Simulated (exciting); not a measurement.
# Core excitons at the Zr L₃ edge of ZrO2, part 2 of 3

Aim: the Zr L₃ absorption edge of ZrO2 with the electron–hole interaction treated explicitly, and what each term of the kernel does.

exciting sodium; X-ray absorption, core-level Bethe-Salpeter equation, exchange and statically screened direct term, Tamm-Dancoff, all-electron LAPW+lo PBEsol.

So far. Step 3 (A richer basis for the empty states): Against the first ground state the total energy moves by -8 meV an atom and the gap by 0.00 eV.

**4. Screening, kernels and BSE for Zr atom 1**

The absorber has 2 O at 2.05 Å, 3 O at 2.15 Å, 1 O at 2.24 Å and 1 O at 2.27 Å (7-fold, site symmetry 1).

input.xml

```
<input>
  <title>ZrO2</title>
  <structure speciespath="." autormt="false" epslat="1.0e-5">
    <crystal>
      <basevect>9.7296328961 0.0000000000 0.0000000000</basevect>
      <basevect>0.0000000000 9.8309222163 0.0000000000</basevect>
      <basevect>-1.6020376284 0.0000000000 9.9308107854</basevect>
    </crystal>
    <species speciesfile="Zr.xml" rmt="2.183">
      <atom coord="0.2762000000 0.4603000000 0.7090000000"/>
      <atom coord="0.7238000000 0.9603000000 0.7910000000"/>
      <atom coord="0.7238000000 0.5397000000 0.2910000000"/>
      <atom coord="0.2762000000 0.0397000000 0.2090000000"/>
    </species>
    <species speciesfile="O.xml" rmt="1.583">
      <atom coord="0.0694000000 0.1685000000 0.8463000000"/>
      <atom coord="0.9306000000 0.6685000000 0.6537000000"/>
      <atom coord="0.9306000000 0.8315000000 0.1537000000"/>
      <atom coord="0.0694000000 0.3315000000 0.3463000000"/>
      <atom coord="0.4490000000 0.7441000000 0.9792000000"/>
      <atom coord="0.5510000000 0.2441000000 0.5208000000"/>
      <atom coord="0.5510000000 0.2559000000 0.0208000000"/>
      <atom coord="0.4490000000 0.7559000000 0.4792000000"/>
    </species>
  </structure>
  <groundstate do="skip" xctype="GGA_PBE_SOL" ngridk="3 3 3" rgkmax="6.5" gmaxvr="14" nempty="8" swidth="0.001" maxscl="100" epsengy="1e-5"/>
  <xs xstype="BSE" ngridk="3 2 2" ngridq="3 2 2" vkloff="0.097 0.273 0.493" rgkmax="6.5" nempty="71" gqmax="3" lmaxapwwf="5" lmaxemat="3" broad="0.02903" tevout="true">
    <energywindow intv="79.287 80.904" points="439"/>
    <screening screentype="full" nempty="103"/>
    <BSE xas="true" xasspecies="1" xasatom="1" xasedge="L3" bsetype="singlet" nstlxas="1 67"/>
    <qpointset>
      <qpoint>0 0 0</qpoint>
    </qpointset>
    <plan>
      <doonly task="xsgeneigvec"/>
      <doonly task="writepmatxs"/>
      <doonly task="scrgeneigvec"/>
      <doonly task="scrwritepmat"/>
      <doonly task="screen"/>
      <doonly task="scrcoulint"/>
    </plan>
  </xs>
</input>
```

input.xml for the exchange start (cutoff and plan only)

```
  gqmax="2"
  <plan>
    <doonly task="exccoulint"/>
  </plan>
```

input.xml for the last start (plan only)

```
  <plan>
    <doonly task="bse"/>
  </plan>
```

Run with:

```sh
$ OMP_NUM_THREADS=1 mpirun -n 2 exciting
$ OMP_NUM_THREADS=1 mpirun -n 2 exciting
$ OMP_NUM_THREADS=2 exciting
```

Numbers of over 12 decimals in the logs are rounded to 6 here.

Output:

```text
| EXCITING SODIUM started for task xsgeneigvec ( 301)                          =
One-shot GS runs for BSE calculations
One-shot GS runs for k+qmt/2 grids
Info(xsgeneigvec): Generating eigenvectors for Q-point      1
Info(xsgeneigvec): Generation of eigenvectors finished
| EXCITING SODIUM started for task writepmatxs ( 320)                          =
Info(writepmatxs): Momentum matrix elements finished
| EXCITING SODIUM started for task scrgeneigvec ( 401)                         =
One-shot GS runs for BSE calculations
One-shot GS runs for k+qmt/2 grids
Info(xsgeneigvec): Generating eigenvectors for Q-point      1
Using screening GS parameters.
Info(xsgeneigvec): Generation of eigenvectors finished
| EXCITING SODIUM started for task scrwritepmat ( 420)                         =
Info(writepmatxs): Momentum matrix elements finished
Info(scrwritepmat): Momentum matrix elements for screening finished
| EXCITING SODIUM started for task screen ( 430)                               =
Info(screenlauncher): Calculating screening for unshifted q-grid.
Info(screenlauncher): Number of q points:       8
Info(screenlauncher): lowest (partially)  unoccupied state:     49
Info(screenlauncher): highest (partially) occupied state  :     48
Info(screenlauncher): number of occupied states considered:   48
Info(screenlauncher): number of unoccupied states considered:  104
Info(screenlauncher): Starting loop over q-points
Info(screenlauncher): Screening for unshifted q-grid finished
Info(screenlauncher): Screening finished
| EXCITING SODIUM started for task scrcoulint ( 440)                           =
Info(scrcoulintlauncher): Setting up screened Coulomb interaction matrix W.
Info(scrcoulintlauncher): Using momentum transfer vectors from list :   1 to  1
Info(scrcoulintlauncher): Calculating screened Coulomb interaction matrix W
Info(scrcoulintlauncher): Momentum transfer list index: iqmt=  1
Info(scrcoulintlauncher): Momentum transfer: vqmtl=   0.000   0.000   0.000
Info(scrcoulintlauncher): Calculating RR block of W
Info(scrcoulint): Inspecting occupations...
Info(setranges_modxs): Number of non-reduced k-points:       12
Info(setranges_modxs): Number of states considered:      120
Info(setranges_modxs): Number of (partially) occupied states:       28
Info(setranges_modxs): Highest (partially) occupied states:       48
Info(setranges_modxs): Number of (partially) unoccupied states:       72
Info(setranges_modxs): Lowest (partially) unoccupied states:       49
Info(scrcoulint): Selecting transitions...
Info(select_transitions): Inspecting transitions in the  band interval:
  lowest occupied state:   7
  highest occupied state:  10
  lowest unoccupied state:  49
  highest unoccupied state: 115
  Opening gap with a scissor of:      0.000/H      0.000/eV
Info(select_transitions): Number of participating transitions:    3216
Info(scrcoulint): Size of file SCCLI will be about     0.083480 GB
Info(scrcoulint): Using q-grid
Info(scrcoulint): Number of reduced q-points:      8
Info(scrcoulint): Number of non-reduced q-points:     12
Info(scrcoulint): Calculating W(G1,G2,qr) fourier coefficients
Info(scrcoulint): Calculating W matrix elements
Info(scrcoulintlauncher): Screened coulomb interaction finished for iqmt=   1
| EXCITING SODIUM started for task exccoulint ( 441)                           =
Info(exccoulintlauncher): Setting up exchange interaction matrix V.
Info(exccoulintlauncher): Using momentum transfer vectors from list :   1 to  1
Info(exccoulintlauncher):Calculating exchange interaction matrix V
Info(exccoulintlauncher): Momentum transfer list index: iqmt=  1
Info(exccoulintlauncher): Momentum transfer: vqmtl=   0.000   0.000   0.000
Info(exccoulintlauncher): Calculating RR block of V
Info(exccoulint): Inspecting occupations...
Info(setranges_modxs): Number of non-reduced k-points:       12
Info(setranges_modxs): Number of states considered:      120
Info(setranges_modxs): Number of (partially) occupied states:       28
Info(setranges_modxs): Highest (partially) occupied states:       48
Info(setranges_modxs): Number of (partially) unoccupied states:       72
Info(setranges_modxs): Lowest (partially) unoccupied states:       49
Info(exccoulint): Selecting transitions...
Info(select_transitions): Inspecting transitions in the  band interval:
  lowest occupied state:   7
  highest occupied state:  10
  lowest unoccupied state:  49
  highest unoccupied state: 115
  Opening gap with a scissor of:      0.000/H      0.000/eV
Info(select_transitions): Number of participating transitions:    3216
Info(exccoulint): Size of file EXCLI will be about     0.083480 GB
Info(exccoulint): Generating plane wave matrix elements for momentum transfer iqmt=   1
  Timing (in seconds)	   :     767.677
Info(exccoulint): Generating V matrix elements
Info(exccoulint): Zeroing Coulomb potential at G+qmt index:  1
Info(exccoulintlauncher): Exchange interaction finished for iqmt=   1
| EXCITING SODIUM started for task bse ( 445)                                  =
Info(bselauncher): Init time:    1.152075
Info(bselauncher): Setting up and diagonalizing BSE Hamiltonian.
Info(bselauncher): Using momentum transfer vectors from list :   1 to  1
Info(bselauncher): Distributing qmt-points over   1 processes.
Info(bselauncher): BSE type: singlet
Info(bselauncher): Momentum transfer list index: iqmt=  1
Info(bselauncher): Momentum transfer: vqmtl=   0.000   0.000   0.000
Info(bse): Inspecting occupations...
Info(setranges_modxs): Number of non-reduced k-points:       12
Info(setranges_modxs): Number of states considered:      120
Info(setranges_modxs): Number of (partially) occupied states:       28
Info(setranges_modxs): Highest (partially) occupied states:       48
Info(setranges_modxs): Number of (partially) unoccupied states:       72
Info(setranges_modxs): Lowest (partially) unoccupied states:       49
Info(select_transitions): Inspecting transitions in the  band interval:
  lowest occupied state:   7
  highest occupied state:  10
  lowest unoccupied state:  49
  highest unoccupied state: 115
  Opening gap with a scissor of:      0.000/H      0.000/eV
Info(select_transitions): Number of participating transitions:    3216
Info(bse): Selecting transitions...
Info(bse):bsegap (eV):  2169.496669
Info(bse): Assembling BSE matrix
  RR/RA blocks of global BSE-Hamiltonian:
  Size of the Hamiltonian:    3216
  Number of k-points:      12
  Distributing matrix to   1 processes
  Local matrix shape   3216 x  3216
Info(bse): max local RAM needed for BSE matrices ~     0.154118 GB
Info(setup_bse_block): Setting up RR part of hamiltonian
Info(setup_bse_block): Singlet spin state
Info(bse): Diagonalizing RR Hamiltonian (TDA)
Info(bse): Invoking Lapack routine ZHEEVR
      3216 eigen solutions found in the interval:
         i1=       1 i2=    3216
Info(bse): Writing excition energies and oscillator strengths to text file.
Info(makespectrum_dist): Making spectrum using formula for coupling with time reversed AR basis.
Info(makespectrum_dist): Using formalism for vanishing momentum transfer.
Info(writederived): Writing quantities derived from the macroscopic dielectric function.
Info(bselauncher): Spectrum finished for iqmt=  1
Info(bselauncher): All done for BSE type singlet
```

Elapsed: 28 min, on 2 MPI ranks of Arm Neoverse V1, shared host.

Wall time by task: xsgeneigvec 34 s, writepmatxs 14 s, scrgeneigvec 33 s, scrwritepmat 12 s, screen 7.1 min, scrcoulint 5.6 min, exccoulint 13 min, bse 33 s.

The Zr L₃ spectrum of Zr atom 1 (energy from the Kohn–Sham onset, core level to the lowest empty state found on the meshes used, 2169.50 eV; the shifted mesh sets it, since it comes nearer the band minimum than the ground-state mesh; Im ε scaled to the maximum of the singlet run; cut below the end of the band set):

```tsv
E (eV)	isotropic	ε ∥ x	ε ∥ y	ε ∥ z
-9.5	0.02	0.02	0.02	0.02
-9.0	0.03	0.03	0.03	0.03
-8.5	0.03	0.03	0.03	0.03
-8.0	0.04	0.04	0.04	0.04
-7.5	0.05	0.05	0.05	0.04
-7.0	0.06	0.06	0.06	0.05
-6.5	0.07	0.07	0.07	0.07
-6.0	0.09	0.10	0.09	0.09
-5.5	0.12	0.13	0.12	0.12
-5.0	0.18	0.19	0.18	0.17
-4.5	0.28	0.30	0.28	0.26
-4.0	0.48	0.53	0.47	0.44
-3.5	0.82	0.90	0.81	0.75
-3.0	1.00	1.00	0.99	0.99
-2.5	0.91	0.81	0.89	1.03
-2.0	0.88	0.74	0.84	1.05
-1.5	0.85	0.77	0.83	0.95
-1.0	0.92	0.92	0.93	0.91
-0.5	0.75	0.81	0.79	0.66
0.0	0.52	0.56	0.56	0.45
0.5	0.38	0.40	0.40	0.32
1.0	0.28	0.29	0.30	0.25
1.5	0.21	0.22	0.23	0.19
2.0	0.17	0.17	0.18	0.15
2.5	0.14	0.14	0.14	0.13
3.0	0.12	0.12	0.12	0.11
3.5	0.10	0.11	0.10	0.09
4.0	0.09	0.10	0.09	0.08
4.5	0.08	0.08	0.08	0.08
5.0	0.07	0.07	0.07	0.07
5.5	0.06	0.07	0.06	0.07
6.0	0.06	0.07	0.06	0.07
6.5	0.06	0.07	0.06	0.07
7.0	0.06	0.07	0.05	0.06
7.5	0.06	0.07	0.05	0.06
8.0	0.06	0.07	0.06	0.06
8.5	0.07	0.07	0.06	0.07
9.0	0.07	0.07	0.07	0.07
9.5	0.07	0.07	0.07	0.07
10.0	0.07	0.07	0.07	0.07
10.5	0.07	0.07	0.08	0.07
11.0	0.07	0.07	0.08	0.07
11.5	0.07	0.07	0.08	0.07
12.0	0.07	0.07	0.08	0.08
12.5	0.07	0.07	0.08	0.08
13.0	0.08	0.07	0.08	0.08
13.5	0.08	0.07	0.08	0.09
14.0	0.09	0.08	0.09	0.09
14.5	0.09	0.08	0.09	0.09
15.0	0.08	0.08	0.09	0.09
15.5	0.08	0.08	0.09	0.09
16.0	0.08	0.08	0.08	0.08
16.5	0.08	0.08	0.08	0.08
17.0	0.07	0.07	0.08	0.07
17.5	0.07	0.07	0.07	0.07
18.0	0.07	0.07	0.07	0.07
18.5	0.06	0.07	0.06	0.06
19.0	0.06	0.07	0.06	0.06
19.5	0.06	0.07	0.06	0.06
20.0	0.06	0.07	0.06	0.06
20.5	0.06	0.07	0.05	0.06
21.0	0.06	0.07	0.05	0.05
21.5	0.06	0.07	0.05	0.05
22.0	0.06	0.06	0.05	0.05
```

Maxima (height): -3.1 eV (1.00) and -1.1 eV (0.92).

The Hamiltonian has 3216 rows. The lowest groups of eigenvalues and the brightest ones, on the scale above. Core spinors bring spin-forbidden partners, so dark means forbidden by spin or by symmetry, and the shifted mesh splits states that symmetry would keep together:

```tsv
energy (eV)	states within 10 meV	relative strength
-3.248	2	1.00
-3.231	2	0.35
-3.107	2	0.90
-3.091	2	0.31
-2.114	2	0.95
-2.098	2	0.33
-1.027	2	0.86
-0.819	2	0.70
```

**5. Independent particles**

input.xml: that of step 4 with these lines changed.

```diff
@@ -29,3 +29,3 @@
     <screening screentype="full" nempty="103"/>
-    <BSE xas="true" xasspecies="1" xasatom="1" xasedge="L3" bsetype="singlet" nstlxas="1 67"/>
+    <BSE xas="true" xasspecies="1" xasatom="1" xasedge="L3" bsetype="IP" nstlxas="1 67"/>
     <qpointset>
@@ -34,8 +34,3 @@
     <plan>
-      <doonly task="xsgeneigvec"/>
-      <doonly task="writepmatxs"/>
-      <doonly task="scrgeneigvec"/>
-      <doonly task="scrwritepmat"/>
-      <doonly task="screen"/>
-      <doonly task="scrcoulint"/>
+      <doonly task="bse"/>
     </plan>
```

Run with:

```sh
$ OMP_NUM_THREADS=2 exciting
```

Output:

```text
| EXCITING SODIUM started for task bse ( 445)                                  =
Info(bselauncher): Init time:    1.155169
Info(bselauncher): Setting up and diagonalizing BSE Hamiltonian.
Info(bselauncher): Using momentum transfer vectors from list :   1 to  1
Info(bselauncher): Distributing qmt-points over   1 processes.
Info(bselauncher): BSE type: IP
Info(bselauncher): Momentum transfer list index: iqmt=  1
Info(bselauncher): Momentum transfer: vqmtl=   0.000   0.000   0.000
Info(bse): Inspecting occupations...
Info(setranges_modxs): Number of non-reduced k-points:       12
[...]
highest unoccupied state: 115
  Opening gap with a scissor of:      0.000/H      0.000/eV
Info(select_transitions): Number of participating transitions:    3216
Info(bse): Selecting transitions...
Info(bse):bsegap (eV):  2169.496669
Info(bse): IP requested, nothing much to do
Info(bse): Writing excition energies and oscillator strengths to text file.
Info(makespectrum_dist): Making spectrum using formula for coupling with time reversed AR basis.
Info(makespectrum_dist): Using formalism for vanishing momentum transfer.
Info(writederived): Writing quantities derived from the macroscopic dielectric function.
Info(bselauncher): Spectrum finished for iqmt=  1
Info(bselauncher): All done for BSE type IP
```

It took 3 s on 2 threads.

Maxima (height): 1.9 eV (0.68) and 16.9 eV (0.13). The spectrum differs from the singlet run by 106 % r.m.s. Moving the earlier curve by +4.8 eV leaves 29 %. The highest maximum lies at 1.9 eV (0.68), against -3.1 eV (1.00).

**6. Exchange alone**

input.xml: that of step 5 with these lines changed.

```diff
@@ -29,3 +29,3 @@
     <screening screentype="full" nempty="103"/>
-    <BSE xas="true" xasspecies="1" xasatom="1" xasedge="L3" bsetype="IP" nstlxas="1 67"/>
+    <BSE xas="true" xasspecies="1" xasatom="1" xasedge="L3" bsetype="RPA" nstlxas="1 67"/>
     <qpointset>
```

Run with:

```sh
$ OMP_NUM_THREADS=2 exciting
```

Output:

```text
| EXCITING SODIUM started for task bse ( 445)                                  =
Info(bselauncher): Init time:    1.211066
Info(bselauncher): Setting up and diagonalizing BSE Hamiltonian.
Info(bselauncher): Using momentum transfer vectors from list :   1 to  1
Info(bselauncher): Distributing qmt-points over   1 processes.
Info(bselauncher): BSE type: RPA
Info(bselauncher): Momentum transfer list index: iqmt=  1
Info(bselauncher): Momentum transfer: vqmtl=   0.000   0.000   0.000
Info(bse): Inspecting occupations...
Info(setranges_modxs): Number of non-reduced k-points:       12
[...]
Info(setup_bse_block): Setting up RR part of hamiltonian
Info(setup_bse_block): Using RPA approximation
Info(bse): Diagonalizing RR Hamiltonian (TDA)
Info(bse): Invoking Lapack routine ZHEEVR
      3216 eigen solutions found in the interval:
         i1=       1 i2=    3216
Info(bse): Writing excition energies and oscillator strengths to text file.
Info(makespectrum_dist): Making spectrum using formula for coupling with time reversed AR basis.
Info(makespectrum_dist): Using formalism for vanishing momentum transfer.
Info(writederived): Writing quantities derived from the macroscopic dielectric function.
Info(bselauncher): Spectrum finished for iqmt=  1
Info(bselauncher): All done for BSE type RPA
```

Elapsed: 34 s, on 2 threads.

Maxima (height): 1.9 eV (0.68) and 16.9 eV (0.13). The spectrum is that of the independent-particle run within 1 %.

**7. A changed run**

In this try the input is made faulty on purpose, to show what that does.

input.xml: that of step 6 with these lines changed.

```diff
@@ -26,6 +26,6 @@
   <groundstate do="skip" xctype="GGA_PBE_SOL" ngridk="3 3 3" rgkmax="6.5" gmaxvr="14" nempty="8" swidth="0.001" maxscl="100" epsengy="1e-5"/>
-  <xs xstype="BSE" ngridk="3 2 2" ngridq="3 2 2" vkloff="0.097 0.273 0.493" rgkmax="6.5" nempty="71" gqmax="3" lmaxapwwf="5" lmaxemat="3" broad="0.02903" tevout="true">
+  <xs xstype="BSE" ngridk="3 2 2" ngridq="3 2 2" vkloff="0.097 0.273 0.493" rgkmax="6.5" nempty="5" gqmax="3" lmaxapwwf="5" lmaxemat="3" broad="0.02903" tevout="true">
     <energywindow intv="79.287 80.904" points="439"/>
     <screening screentype="full" nempty="103"/>
-    <BSE xas="true" xasspecies="1" xasatom="1" xasedge="L3" bsetype="RPA" nstlxas="1 67"/>
+    <BSE xas="true" xasspecies="1" xasatom="1" xasedge="L3" bsetype="singlet" nstlxas="1 1"/>
     <qpointset>
@@ -34,3 +34,4 @@
     <plan>
-      <doonly task="bse"/>
+      <doonly task="writepmatxs"/>
+      <doonly task="scrcoulint"/>
     </plan>
```

input.xml for the exchange start (cutoff and plan only)

```
  gqmax="2"
  <plan>
    <doonly task="exccoulint"/>
  </plan>
```

input.xml for the last start (plan only)

```
  <plan>
    <doonly task="bse"/>
  </plan>
```

Run with:

```sh
$ OMP_NUM_THREADS=1 mpirun -n 2 exciting
$ OMP_NUM_THREADS=1 mpirun -n 2 exciting
$ OMP_NUM_THREADS=2 exciting
```

Output:

```text
| EXCITING SODIUM started for task writepmatxs ( 320)                          =
Info(writepmatxs): Momentum matrix elements finished
| EXCITING SODIUM started for task scrcoulint ( 440)                           =
Info(scrcoulintlauncher): Setting up screened Coulomb interaction matrix W.
Info(scrcoulintlauncher): Using momentum transfer vectors from list :   1 to  1
Info(scrcoulintlauncher): Calculating screened Coulomb interaction matrix W
Info(scrcoulintlauncher): Momentum transfer list index: iqmt=  1
[...]
Info(setup_bse_block): Setting up RR part of hamiltonian
Info(setup_bse_block): Singlet spin state
Info(bse): Diagonalizing RR Hamiltonian (TDA)
Info(bse): Invoking Lapack routine ZHEEVR
        48 eigen solutions found in the interval:
         i1=       1 i2=      48
Info(bse): Writing excition energies and oscillator strengths to text file.
Info(makespectrum_dist): Making spectrum using formula for coupling with time reversed AR basis.
Info(makespectrum_dist): Using formalism for vanishing momentum transfer.
Info(writederived): Writing quantities derived from the macroscopic dielectric function.
Info(bselauncher): Spectrum finished for iqmt=  1
Info(bselauncher): All done for BSE type singlet
```

Elapsed: 2.5 min, on 2 MPI ranks.

Wall time by task: writepmatxs 11 s, scrcoulint 1.9 min, exccoulint 18 s, bse 1.3 s.

The input has a fault: far too few conduction bands in the BSE. Against the singlet run the r.m.s. difference is 97 %. The highest maximum lies at -0.8 eV (0.07), against -3.1 eV (1.00). The first bright state moves from -3.25 to -0.90 eV. Transitions to the missing bands are absent and can't mix into the lines that are left.

```tsv
E (eV)	first run	this run
-9.0	0.03	0.00
-8.0	0.04	0.00
-7.0	0.06	0.00
-6.0	0.09	0.00
-5.0	0.18	0.00
-4.0	0.48	0.00
-3.0	1.00	0.01
-2.0	0.88	0.02
-1.0	0.92	0.06
0.0	0.52	0.04
1.0	0.28	0.01
2.0	0.17	0.01
3.0	0.12	0.00
4.0	0.09	0.00
5.0	0.07	0.00
6.0	0.06	0.00
7.0	0.06	0.00
8.0	0.06	0.00
9.0	0.07	0.00
10.0	0.07	0.00
11.0	0.07	0.00
12.0	0.07	0.00
13.0	0.08	0.00
14.0	0.09	0.00
15.0	0.08	0.00
16.0	0.08	0.00
17.0	0.07	0.00
18.0	0.07	0.00
19.0	0.06	0.00
20.0	0.06	0.00
21.0	0.06	0.00
22.0	0.06	0.00
```

(Continued in part 3 of 3.)

[Banner, clock and machine lines of the logs are left out without a mark of their own.]

[Logs are printed without paths, hosts, clocks, repeated set-up lines and the standing remarks that a program may print on its own settings, such as how far it seeks lower states.]

[Hosts, paths, dates, database ids (printed as entryN), source tags and the programs' standing remarks are cut or masked in the printed files.]
